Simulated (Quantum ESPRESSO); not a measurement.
## CrCuO2: magnetism against volume

How does volume change the magnetic state of CrCuO2?

Main program and level: Quantum ESPRESSO 7.5; PBE with U = 3.5 eV on Cr d and U = 6 eV on Cu d (ortho-atomic projectors); plane waves with GBRV 1.5 PBE potentials, no spin-orbit coupling.

Most raw output is cut from this account.

### Step 1. The structure

It takes space group R-3m (No. 166, trigonal). Conventional cell: a = 2.973 Å, b = 2.973 Å, c = 17.100 Å, α = 90.00°, β = 90.00°, γ = 120.00°. Nearest to Cr lie 6 O at 1.99 Å. Nearest to Cu lie 2 O at 1.85 Å. O has 1 Cu at 1.85 Å and 3 Cr at 1.99 Å nearest. Farther neighbours and most contacts between anions are not listed.

The cell comes from the Crystallography Open Database.

### Step 2. Volume 0.92, ferro ++

All lengths scale alike; the factor is that of the volume. Atoms keep their fractional places. Seeded atoms are those given a starting moment.

pw.in reads:

```
&CONTROL
  calculation = 'scf'
  prefix = 'pwscf'
  outdir = './tmp'
  pseudo_dir = './pseudo'
  disk_io = 'nowf'
  tprnfor = .true.
  tstress = .true.
/
&SYSTEM
  ibrav = 0
  celldm(1) = 8
  nat = 4
  ntyp = 3
  ecutwfc = 40
  ecutrho = 280
  nbnd = 33
  occupations = 'smearing'
  smearing = 'fd'
  degauss = 0.00367493
  nspin = 2
  starting_magnetization(1) = 0.2143
  starting_magnetization(2) = 0.0526
  starting_magnetization(3) = 0
/
&ELECTRONS
  conv_thr = 8d-09
  electron_maxstep = 150
  mixing_beta = 0.3
/
ATOMIC_SPECIES
Cr     51.9961 cr_pbe_v1.5.uspp.F.UPF
Cu     63.5460 cu_pbe_v1.2.uspp.F.UPF
O      15.9990 o_pbe_v1.2.uspp.F.UPF
CELL_PARAMETERS alat
   0.3415556684387    0.1971972571144    1.3095226408158
  -0.3415556684387    0.1971972571144    1.3095226408158
   0.0000000000000   -0.3943945142311    1.3095226408158
ATOMIC_POSITIONS crystal
Cr      0.5000000000    0.5000000000    0.5000000000
Cu      0.0000000000    0.0000000000    0.0000000000
O       0.1079200000    0.1079200000    0.1079200000
O       0.8920800000    0.8920800000    0.8920800000
K_POINTS automatic
8 8 8 0 0 0
HUBBARD {ortho-atomic}
U Cr-3d 3.5000
U Cu-3d 6.0000
```

Started as:

```
$ OMP_NUM_THREADS=1 mpirun -n 2 pw.x -nk 2 -in pw.in > pw.out
```

Elapsed: 95 s, on 2 MPI ranks of Intel Xeon 6975P-C (Granite Rapids), shared host; peak memory 0.38 GiB.

Spin moment in the atom's sphere by atom:

```csv
atom,spin moment in the atom's sphere (μB)
Cr1,2.42
Cu2,0.00
O3,-0.01
O4,-0.01
```

Numbers from this step:

| Property | Result |
| --- | --- |
| smearing term TS | 1.98e-11 eV |
| pressure | 29.92 GPa |
| magnetization | 3 μB |
| absolute magnetization | 3.106 μB |
| final state | ferromagnetic |

The typed signs were not kept.

### Step 3. Volume 0.92, ferri +-

pw.in, as its differences from that of step 2:

```diff
@@ -16,3 +16,3 @@
   ecutrho = 280
-  nbnd = 33
+  nbnd = 32
   occupations = 'smearing'
@@ -22,3 +22,3 @@
   starting_magnetization(1) = 0.2143
-  starting_magnetization(2) = 0.0526
+  starting_magnetization(2) = -0.0526
   starting_magnetization(3) = 0
```

Wall time 94 s (2 MPI ranks); peak memory 0.38 GiB; 3.1 min of CPU time.

Spin moment in the atom's sphere by atom:

```csv
atom,spin moment in the atom's sphere (μB)
Cr1,2.42
Cu2,0.00
O3,-0.01
O4,-0.01
```

Read from the output:

| Item | Value |
| --- | --- |
| smearing term TS | 8.19e-12 eV |
| pressure | 29.90 GPa |
| magnetization | 3 μB |
| absolute magnetization | 3.106 μB |
| final state | ferromagnetic |

The typed signs were not kept.

### Step 4. Volume 0.92, no spin polarisation

pw.in, as its differences from that of step 3:

```diff
@@ -16,3 +16,3 @@
   ecutrho = 280
-  nbnd = 32
+  nbnd = 31
   occupations = 'smearing'
@@ -20,6 +20,2 @@
   degauss = 0.00367493
-  nspin = 2
-  starting_magnetization(1) = 0.2143
-  starting_magnetization(2) = -0.0526
-  starting_magnetization(3) = 0
 /
```

Elapsed: 49 s, on 2 MPI ranks; peak memory 0.27 GiB.

This step gave:

```yaml
smearing_term_ts: 0.03891 eV
pressure: 18.17 GPa
final_state: non-magnetic (no spin polarisation)
```

### Step 5. Volume 1.08, ferro ++

pw.in, as its differences from that of step 4:

```diff
@@ -16,3 +16,3 @@
   ecutrho = 280
-  nbnd = 31
+  nbnd = 33
   occupations = 'smearing'
@@ -20,2 +20,6 @@
   degauss = 0.00367493
+  nspin = 2
+  starting_magnetization(1) = 0.2143
+  starting_magnetization(2) = 0.0526
+  starting_magnetization(3) = 0
 /
@@ -31,5 +35,5 @@
 CELL_PARAMETERS alat
-   0.3415556684387    0.1971972571144    1.3095226408158
-  -0.3415556684387    0.1971972571144    1.3095226408158
-   0.0000000000000   -0.3943945142311    1.3095226408158
+   0.3603076418737    0.2080237140261    1.3814176085858
+  -0.3603076418737    0.2080237140261    1.3814176085858
+   0.0000000000000   -0.4160474280521    1.3814176085858
 ATOMIC_POSITIONS crystal
```

Elapsed: 1.7 min, on 2 MPI ranks; peak memory 0.37 GiB.

Read from the output:

```yaml
smearing_term_ts: 2.44e-10 eV
pressure: -3.229 GPa
magnetization: 3 μB
absolute_magnetization: 3.257 μB
final_state: ferromagnetic
largest_moment: 2.579 μB
```

The typed signs were not kept.

### Step 6. What a mistake does

As a test, an input with a fault in it is run.

pw.in, as its differences from that of step 5:

```diff
@@ -11,3 +11,2 @@
   ibrav = 0
-  celldm(1) = 8
   nat = 4
@@ -27,3 +26,3 @@
   conv_thr = 8d-09
-  electron_maxstep = 150
+  electron_maxstep = 60
   mixing_beta = 0.3
@@ -34,6 +33,6 @@
 O      15.9990 o_pbe_v1.2.uspp.F.UPF
-CELL_PARAMETERS alat
-   0.3603076418737    0.2080237140261    1.3814176085858
-  -0.3603076418737    0.2080237140261    1.3814176085858
-   0.0000000000000   -0.4160474280521    1.3814176085858
+CELL_PARAMETERS angstrom
+   1.4867000000    0.8583466452    5.7000000000
+  -1.4867000000    0.8583466452    5.7000000000
+   0.0000000000   -1.7166932904    5.7000000000
 ATOMIC_POSITIONS crystal
@@ -46,3 +45,2 @@
 HUBBARD {ortho-atomic}
-U Cr-3d 3.5000
-U Cu-3d 6.0000
+U Cr-6f 5.0
```

Elapsed: 0.8 s, on 2 MPI ranks; peak memory 0.05 GiB.

The input was rejected at the start.

The program's message: “determine_hubbard_occ (1): Mismatch between the requested and available manifolds”

The fault put into the input: a U on a shell that the file lacks.

### Step 7. All points

The runs not shown differ from these in the moved quantity alone.

States, by row:

```csv
volume,ferro ++,ferri +-,no spin polarisation
0.92,ferromagnetic,ferromagnetic,non-magnetic
0.96,ferromagnetic,ferromagnetic,non-magnetic
1,ferromagnetic,ferromagnetic,non-magnetic
1.04,ferromagnetic,ferromagnetic,non-magnetic
1.08,ferromagnetic,ferromagnetic,non-magnetic
```

The largest site moment, ferro ++ = ferri +- by volume:

```
volume (factor)  largest site moment, ferro ++ = ferri +- (μB)
         0.9200                                           2.42
         0.9600                                           2.46
         1.0000                                           2.50
         1.0400                                           2.54
         1.0800                                           2.58
```

Table of energy less that of the parallel start by volume; values in meV a seeded atom:

| volume (factor) | ferri +- | no spin polarisation |
| --- | --- | --- |
| 0.9200 | -4.3e-6 | 1681 |
| 0.9600 | -4.7e-6 | 1742 |
| 1.0000 | -4.3e-6 | 1797 |
| 1.0400 | -1.5e-5 | 1848 |
| 1.0800 | -9.4e-6 | 1894 |

Table of energy over the lowest by volume; values in meV an atom:

| volume (factor) | ferro ++ | ferri +- | no spin polarisation |
| --- | --- | --- | --- |
| 0.9200 | 122 | 122 | 962 |
| 0.9600 | 55.9 | 55.9 | 927 |
| 1.0000 | 16.9 | 16.9 | 916 |
| 1.0400 | 0 | 0 | 924 |
| 1.0800 | 0.930 | 0.930 | 948 |

### Step 8. Outcome

```json
{"moment, parallel start": "2.42 to 2.58 μB", "states met from these starts": "ferromagnetic"}
```

In words: The moment of the parallel start goes from 2.42 μB at 0.92 to 2.58 μB at 1.08. The net moment of the cell goes from 3 to 3 μB. The radius of the spheres follows the nearest distance, so part of the change of the site moments is the spheres'. Some or all runs of the second start lost their moments or typed signs, and their energies are those of the state reached. The largest moment of the start ferri +- lies between 2.42 and 2.58 μB.

[Logs and program files are shortened in this print: banners, set-up blocks, solver, clock and traceback lines can be left out without a mark of their own.]

[Logs are printed without paths, hosts, clocks, repeated set-up lines and the standing remarks that a program may print on its own settings, such as how far it seeks lower states.]

[Hosts, paths, dates, database ids (printed as entryN), source tags and the programs' standing remarks are cut or masked in the printed files.]

[Where a cell is said to come from a database of computed structures, the database is the Materials Project.]
